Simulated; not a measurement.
**SiO2 (Cristobalite): what the settings do to the optical spectrum**

Settings are changed, step by step, from a base run on SiO2 (Cristobalite). The cell comes from an older database entry, whose edges can differ from later determinations, mostly by under a per cent.

Main program and level: unnamed code; DFT, PBE, plane-wave PAW, default files, scalar-relativistic, independent-particle optical response without local fields.

The database entry behind the starting cell lists a temperature of 340 K, so it need not match the best structure at ambient conditions.

## (1) The starting structure

Symmetry: P4_12_12, No. 92, tetragonal system. Conventional cell: a = 4.982 Å, b = 4.982 Å, c = 6.963 Å, α = 90.00°, β = 90.00°, γ = 90.00°. Si has 4 O at 1.60 to 1.61 Å nearest. Nearest to O lie 2 Si at 1.60 to 1.61 Å. Farther neighbours and most contacts between anions are not listed.

## (2) Spectrum

The spectrum is a sum over vertical transitions between filled and empty bands at the fixed density, so many empty bands are needed.

The input, input.yaml:

```yaml
crystal:
  lattice:
    - [4.982, 0.0, 0.0]
    - [0.0, 4.982, 0.0]
    - [0.0, 0.0, 6.963]
  atoms:
    - { symbol: Si, position: [0.79897, 0.20103, 0.75] }
    - { symbol: Si, position: [0.70103, 0.70103, 0.5] }
    - { symbol: Si, position: [0.20103, 0.79897, 0.25] }
    - { symbol: Si, position: [0.29897, 0.29897, 0.0] }
    - { symbol: O, position: [0.10347, 0.23989, 0.82187] }
    - { symbol: O, position: [0.26011, 0.60347, 0.07187] }
    - { symbol: O, position: [0.89653, 0.76011, 0.32187] }
    - { symbol: O, position: [0.73989, 0.39653, 0.57187] }
    - { symbol: O, position: [0.60347, 0.26011, 0.92813] }
    - { symbol: O, position: [0.76011, 0.89653, 0.67813] }
    - { symbol: O, position: [0.39653, 0.73989, 0.42813] }
    - { symbol: O, position: [0.23989, 0.10347, 0.17813] }
kpoints:
  mp_grid: { grid: [5, 5, 4] }
scf:
  occupations: { method: fixed }
hamiltonian:
  xc: pbe
  pseudopotentials: { kind: paw }
output:
  optics:
    e_range: [0, 14]
    de: 0.05
    sigma: 0.1
    nscf_kmesh: { grid: [4, 4, 4] }
    bands: { spectra_wanted_up_to: 14 }
```

The run is started by

```console
dft run input.yaml --threads 4 --pin off --max-ram 8192MiB --backend cpu --events-out ev --progress --plain --runs-dir out
```

Numbers of over 12 decimals in the logs are rounded to 6 here.

The log of the run:

```text
[...]
Crystal: 12 atoms, lattice volume = 172.824 Å³
Basis set: ecut = 420 eV, 3387 PW (Γ)
Bands: 44, of which v1, the nominal top of the filled ones, is band 32 counted from 1 (31 counted from 0)
[...]
Space group: P41212 (ITA 92), of the structure as read, at distance tolerance 5.6e-5 Å
k-points: 18 of 100 (time reversal used)
[...]
preconditioner: auto → Resta (q_TF=auto, 2.312 Å⁻¹)  ε∞=2.8  [insulator: Δε(μ)=5.755 eV  Ē_g=16.814 eV  n_scr=36 (ndim 8)  ℏωp=22.6 eV  f_vac=0.232  ε∞_Penn≈2.8]
[...]
SCF 1 converged in 8 iterations: F = -7096.249863 eV  dr2 = 9.83e-12
[...]
SCF converged after 8 iterations
Free energy (F): -7096.249863 eV
[...]
Fermi energy:    1.347617 eV
[...]
(head of the table of spectra)
# eps_inf(xx yy zz) = 2.352604 2.352604 2.375481
# eps_inf_bands = all
# eps_inf_summed_bands(xx yy zz) = 2.240474 2.240474 2.267969
# eps_inf_completed(xx yy zz) = 2.352604 2.352604 2.375481
# k_sum = mesh_cells
# eps2_relative_error = 0.0005
# eps_inf_relative_error = 0.0050
# f_sum_n_eff(xx yy zz) = 33.186466 33.186466 33.587030 of n_electrons = 64.000000
# f_sum_n_eff_momentum_only(xx yy zz) = 36.222643 36.222643 36.644056
# n_bands = 78
# n_bands_set_by = photon_energy
# valid_up_to_ev = 22.714745
# evaluated_top_ev = 44.300000
# all_electron_strengths = true
# band_completion = completed
# lanczos_steps = 8
# wanted_up_to_ev = 14.000000
# change_inside_cells = 0.0007 (estimated)
```

It took 33 s on 4 threads of AMD EPYC 9R14 (Zen 4), shared host; peak memory 1.5 GiB; 2.1 min of CPU time.

Numbers from this step:

* electronic dielectric constant ε∞, mean over x, y and z (by symmetry where fewer were run): 2.360
* absorption onset, first axis (α over 10⁴ cm⁻¹, or the direct gap if that lies higher): 7.410 eV
* main peak of Im epsilon, first axis: 10.40 eV
* least direct gap on the mesh: 5.761 eV
* bands summed: 78
* spectra valid up to: 22.71 eV
* program's estimate of the k-sum error in Im epsilon: 0.05 %
* electrons in the f-sum: 33.19

The Im ε has structure finer than the step of the table below, so its rows give means over 0.5 eV, whole bins alone (the curve runs from 0 to 14 eV). Peaks (eV: height): E ∥ x or y 10.40: 3.68, 11.80: 2.55; E ∥ z 9.65: 3.31, 11.10: 2.60, 13.85: 2.73.

The Im ε by photon energy; means over each step:

```
photon energy (eV)  E ∥ x or y    E ∥ z
               5.5           0        0
               6.0     0.00100   3.1e-4
               6.5     0.00634  0.00366
               7.0      0.0203   0.0196
               7.5       0.142    0.132
               8.0       0.543    0.561
               8.5       0.845    0.879
               9.0        1.45     1.42
               9.5        2.11     2.62
              10.0        2.41     2.61
              10.5        3.25     2.41
              11.0        2.52     2.36
              11.5        2.31     2.28
              12.0        2.32     2.16
              12.5        1.91     2.01
              13.0        1.67     1.88
              13.5        1.63     2.16
```

## (3) Functional LDA

The cell stays as it is, so only the potential changes with the functional.

This step: DFT, LDA, plane-wave PAW, default files, scalar-relativistic, independent-particle optical response without local fields.

Edit input.yaml of step 2 so:

```diff
@@ -23,3 +23,3 @@
 hamiltonian:
-  xc: pbe
+  xc: lda
   pseudopotentials: { kind: paw }
```

The log of the run:

```text
[...]
Crystal: 12 atoms, lattice volume = 172.824 Å³
Basis set: ecut = 420 eV, 3387 PW (Γ)
Bands: 44, of which v1, the nominal top of the filled ones, is band 32 counted from 1 (31 counted from 0)
[...]
k-points: 18 of 100 (time reversal used)
[...]
SCF 1 converged in 9 iterations: F = -6890.735566 eV  dr2 = 1.67e-12
[...]
SCF converged after 9 iterations
Free energy (F): -6890.735566 eV
[...]
Fermi energy:    1.015044 eV
[...]
(head of the table of spectra)
# eps_inf(xx yy zz) = 2.403180 2.403180 2.424866
# eps_inf_bands = all
# eps_inf_summed_bands(xx yy zz) = 2.293797 2.293797 2.319555
# eps_inf_completed(xx yy zz) = 2.403180 2.403180 2.424866
# k_sum = mesh_cells
# eps2_relative_error = 0.0004
# eps_inf_relative_error = 0.0049
# f_sum_n_eff(xx yy zz) = 33.399536 33.399536 33.749897 of n_electrons = 64.000000
# f_sum_n_eff_momentum_only(xx yy zz) = 36.641511 36.641511 37.029641
# n_bands = 79
# n_bands_set_by = photon_energy
# valid_up_to_ev = 22.799743
# evaluated_top_ev = 44.000000
# all_electron_strengths = true
# band_completion = completed
# lanczos_steps = 8
# wanted_up_to_ev = 14.000000
# change_inside_cells = 0.0007 (estimated)
```

Elapsed: 33 s, on 4 threads; peak memory 1.5 GiB.

Read-outs, printed or worked out from the files:

| Item | Value |
| --- | --- |
| electronic dielectric constant ε∞, mean over x, y and z (by symmetry where fewer were run) | 2.410 |
| absorption onset, first axis (α over 10⁴ cm⁻¹, or the direct gap if that lies higher) | 7.202 eV |
| main peak of Im epsilon, first axis | 10.14 eV |
| least direct gap on the mesh | 5.517 eV |
| bands summed | 79 |
| spectra valid up to | 22.80 eV |
| program's estimate of the k-sum error in Im epsilon | 0.04 % |
| electrons in the f-sum | 33.40 |

The runs together, line E ∥ x or y. Table of Im ε, E ∥ x or y by photon energy; read off at these points:

```
photon energy (eV)  base run  functional LDA
              5.50         0               0
              6.00    4.9e-4         0.00329
              6.50   0.00601          0.0106
              7.00    0.0195          0.0320
              7.50    0.0882           0.352
              8.00     0.547           0.688
              8.50     0.839            1.02
              9.00      1.36            2.08
              9.50      2.08            2.09
             10.00      2.33            3.17
             10.15      2.83            3.82
             10.40      3.68            3.08
             10.50      3.34            3.01
             11.00      2.47            2.31
             11.50      2.31            2.67
             11.80      2.55            2.36
             12.00      2.36            2.09
             12.50      1.87            1.88
             13.00      1.67            1.59
             13.50      1.66            1.71
             14.00      1.58            1.97
```

ε∞ goes from 2.36 to 2.41, the least direct gap goes from 5.76 to 5.52 eV, the onset goes from 7.41 to 7.20 eV and the main peak goes from 10.4 to 10.1 eV, at about the same cost.

## (4) Functional r2SCAN

r2SCAN is a meta-GGA; through the kinetic-energy density it tends to open gaps somewhat over a GGA.

This step: DFT, r2SCAN, plane-wave PAW, default files, scalar-relativistic, independent-particle optical response without local fields.

Edit input.yaml of step 3 so:

```diff
@@ -23,3 +23,3 @@
 hamiltonian:
-  xc: lda
+  xc: r2scan
   pseudopotentials: { kind: paw }
```

The log of the run:

```text
[...]
Crystal: 12 atoms, lattice volume = 172.824 Å³
Basis set: ecut = 500 eV, 4373 PW (Γ), exchange–correlation on 160×160×216 points (64 copies of the dense FFT grid, shifted against one another)
Bands: 44, of which v1, the nominal top of the filled ones, is band 32 counted from 1 (31 counted from 0)
[...]
k-points: 18 of 100 (time reversal used)
[...]
SCF 1 converged in 10 iterations: F = -7120.292619 eV  dr2 = 4.80e-14
[...]
SCF converged after 10 iterations
Free energy (F): -7120.292619 eV
[...]
Fermi energy:    0.891689 eV
[...]
(head of the table of spectra)
# eps_inf(xx yy zz) = 2.221326 2.221326 2.241608
# eps_inf_bands = all
# eps_inf_summed_bands(xx yy zz) = 2.105527 2.105527 2.130601
# eps_inf_completed(xx yy zz) = 2.221326 2.221326 2.241608
# k_sum = mesh_cells
# eps2_relative_error = 0.0006
# eps_inf_relative_error = 0.0049
# f_sum_n_eff(xx yy zz) = 33.986489 33.986489 34.448964 of n_electrons = 64.000000
# f_sum_n_eff_momentum_only(xx yy zz) = 33.891111 33.891111 34.306035
# n_bands = 77
# n_bands_set_by = photon_energy
# valid_up_to_ev = 23.655790
# evaluated_top_ev = 46.300000
# all_electron_strengths = true
# band_completion = completed
# lanczos_steps = 9
# wanted_up_to_ev = 14.000000
# change_inside_cells = 0.0007 (estimated)
```

It took 49 s on 4 threads; peak memory 2 GiB.

This step gave:

```
electronic dielectric constant ε∞, mean over x, y and z (by symmetry where fewer were run) : 2.228
absorption onset, first axis (α over 10⁴ cm⁻¹, or the direct gap if that lies higher)      : 8.075 eV
main peak of Im epsilon, first axis                                                        : 11.35 eV
least direct gap on the mesh                                                               : 6.372 eV
bands summed                                                                               : 77
spectra valid up to                                                                        : 23.66 eV
program's estimate of the k-sum error in Im epsilon                                        : 0.06 %
electrons in the f-sum                                                                     : 33.99
```

The Im ε, E ∥ x or y has structure finer than the step of the table below, so its rows give means over 0.5 eV, whole bins alone (the curve runs from 0 to 14 eV). Peaks (eV: height): base run 10.40: 3.68, 11.80: 2.55; functional r2SCAN 11.35: 3.50, 12.70: 2.65.

The runs together, line E ∥ x or y. Table of Im ε, E ∥ x or y by photon energy; means over each step:

```
photon energy (eV)  base run  functional r2SCAN
               5.5         0                  0
               6.0   0.00100                  0
               6.5   0.00634             3.0e-4
               7.0    0.0203            0.00363
               7.5     0.142             0.0115
               8.0     0.543             0.0527
               8.5     0.845              0.383
               9.0      1.45              0.637
               9.5      2.11              0.893
              10.0      2.41               1.49
              10.5      3.25               1.76
              11.0      2.52               2.32
              11.5      2.31               2.96
              12.0      2.32               2.33
              12.5      1.91               2.51
              13.0      1.67               2.00
              13.5      1.63               1.68
```

ε∞ goes from 2.36 to 2.23, the least direct gap goes from 5.76 to 6.37 eV, the onset goes from 7.41 to 8.08 eV and the main peak goes from 10.4 to 11.3 eV, at 1.5 times the base run's time.

## (5) Static response with local fields, r2SCAN

Perturbation theory gives the static response with local fields and the functional's kernel, and it needs no empty bands.

This step: DFT, r2SCAN, plane-wave PAW, default files, scalar-relativistic, static field response by perturbation theory with local fields.

Edit input.yaml of step 4 so:

```diff
@@ -25,8 +25,2 @@
   pseudopotentials: { kind: paw }
-output:
-  optics:
-    e_range: [0, 14]
-    de: 0.05
-    sigma: 0.1
-    nscf_kmesh: { grid: [4, 4, 4] }
-    bands: { spectra_wanted_up_to: 14 }
+dielectric: {}
```

The log of the run:

```text
[...]
Crystal: 12 atoms, lattice volume = 172.824 Å³
Basis set: ecut = 500 eV, 4373 PW (Γ), exchange–correlation on 160×160×240 points (64 copies of the dense FFT grid, shifted against one another)
Bands: 44, of which v1, the nominal top of the filled ones, is band 32 counted from 1 (31 counted from 0)
[...]
k-points: 51 of 100 (irreducible under 1 space group operation, time reversal used)
[...]
SCF 1 converged in 9 iterations: F = -7120.292619 eV  dr2 = 1.40e-11
[...]
DFPT response loops at Γ: preconditioner auto → none (the input reference at scf.mixing.eps_inf says where Resta's filter doesn't serve); β = 0.50; Broyden in place of MSR1
SCF converged after 9 iterations
Free energy (F): -7120.292619 eV
[...]
Fermi energy:    0.891691 eV
[...]
ε∞ (high-frequency dielectric tensor):
[...]
```

It took 78 s on 4 threads; peak memory 3 GiB; 5.1 min of CPU time.

Numbers from this step:

| Item | Value |
| --- | --- |
| electronic dielectric constant ε∞, mean over x, y and z (by symmetry where fewer were run) | 2.180 |

ε∞ with local fields:

```
2.18 0.00 0.00
0.00 2.18 0.00
0.00 0.00 2.18
```

Diagonal elements. Born, by row:

```
atom  Z*xx (e)  Z*yy (e)  Z*zz (e)
 Si1      3.35      3.35     3.318
 Si2      3.35      3.35     3.318
 Si3      3.35      3.35     3.318
 Si4      3.35      3.35     3.318
  O5    -2.294    -1.056    -1.659
  O6    -1.056    -2.294    -1.659
  O7    -2.294    -1.056    -1.659
  O8    -1.056    -2.294    -1.659
  O9    -2.294    -1.056    -1.659
 O10    -1.056    -2.294    -1.659
 O11    -2.294    -1.056    -1.659
 O12    -1.056    -2.294    -1.659
```

The principal values of the ε∞ with local fields are 2.18, 2.18 and 2.18.

## (6) Runs side by side

Missteps, static runs and runs along another axis are left out of this table.

Times are for 4 threads of AMD EPYC 9R14 (Zen 4), shared host. The runs compared:

```
no.                run  electronic dielectric constant ε∞, mean over x, y and z (by symmetry where fewer were run)  least direct gap on the mesh (eV)  absorption onset, first axis (α over 10⁴ cm⁻¹, or the direct gap if that lies higher) (eV)  main peak of Im epsilon, first axis (eV)  time  memory (GiB)
  1           spectrum                                                                                       2.360                              5.761                                                                                       7.410                                     10.40  33 s           1.5
  2     functional LDA                                                                                       2.410                              5.517                                                                                       7.202                                     10.14  33 s           1.5
  3  functional r2SCAN                                                                                       2.228                              6.372                                                                                       8.075                                     11.35  49 s           2.0
```

## (7) Outcome

* electronic dielectric constant ε∞, mean over x, y and z (by symmetry where fewer were run) (independent particles): 2.36
* absorption onset, first axis (α over 10⁴ cm⁻¹, or the direct gap if that lies higher): 7.41 eV
* main peak of Im epsilon, first axis: 10.4 eV
* electronic dielectric constant ε∞, mean over x, y and z (by symmetry where fewer were run) (static response with local fields, r2SCAN): 2.18

ε∞ moves most in “functional r2SCAN” (-6 %) and “functional LDA” (+2 %). The absorption coefficient passes 10⁴ cm⁻¹ only at 7.41 eV, 1.65 eV above the least direct gap: the lowest transitions are weak or forbidden for this polarisation, or few states take part. Across the runs of step 6 the electronic dielectric constant ε∞, mean over x, y and z (by symmetry where fewer were run) runs from 2.23 (functional r2SCAN) to 2.41 (functional LDA). In the base spectrum excitons and phonon-assisted transitions are missing, and so are local fields; PBE gaps are as a rule too small, which pulls the onset down and ε∞ up. In the base run ε includes the program's bounded estimate of what the bands above those summed add.

[Logs are printed without paths, hosts, clocks, repeated set-up lines and the standing remarks that a program may print on its own settings, such as how far it seeks lower states.]

[Hosts, paths, dates, database ids (printed as entryN), source tags and the programs' standing remarks are cut or masked in the printed files.]
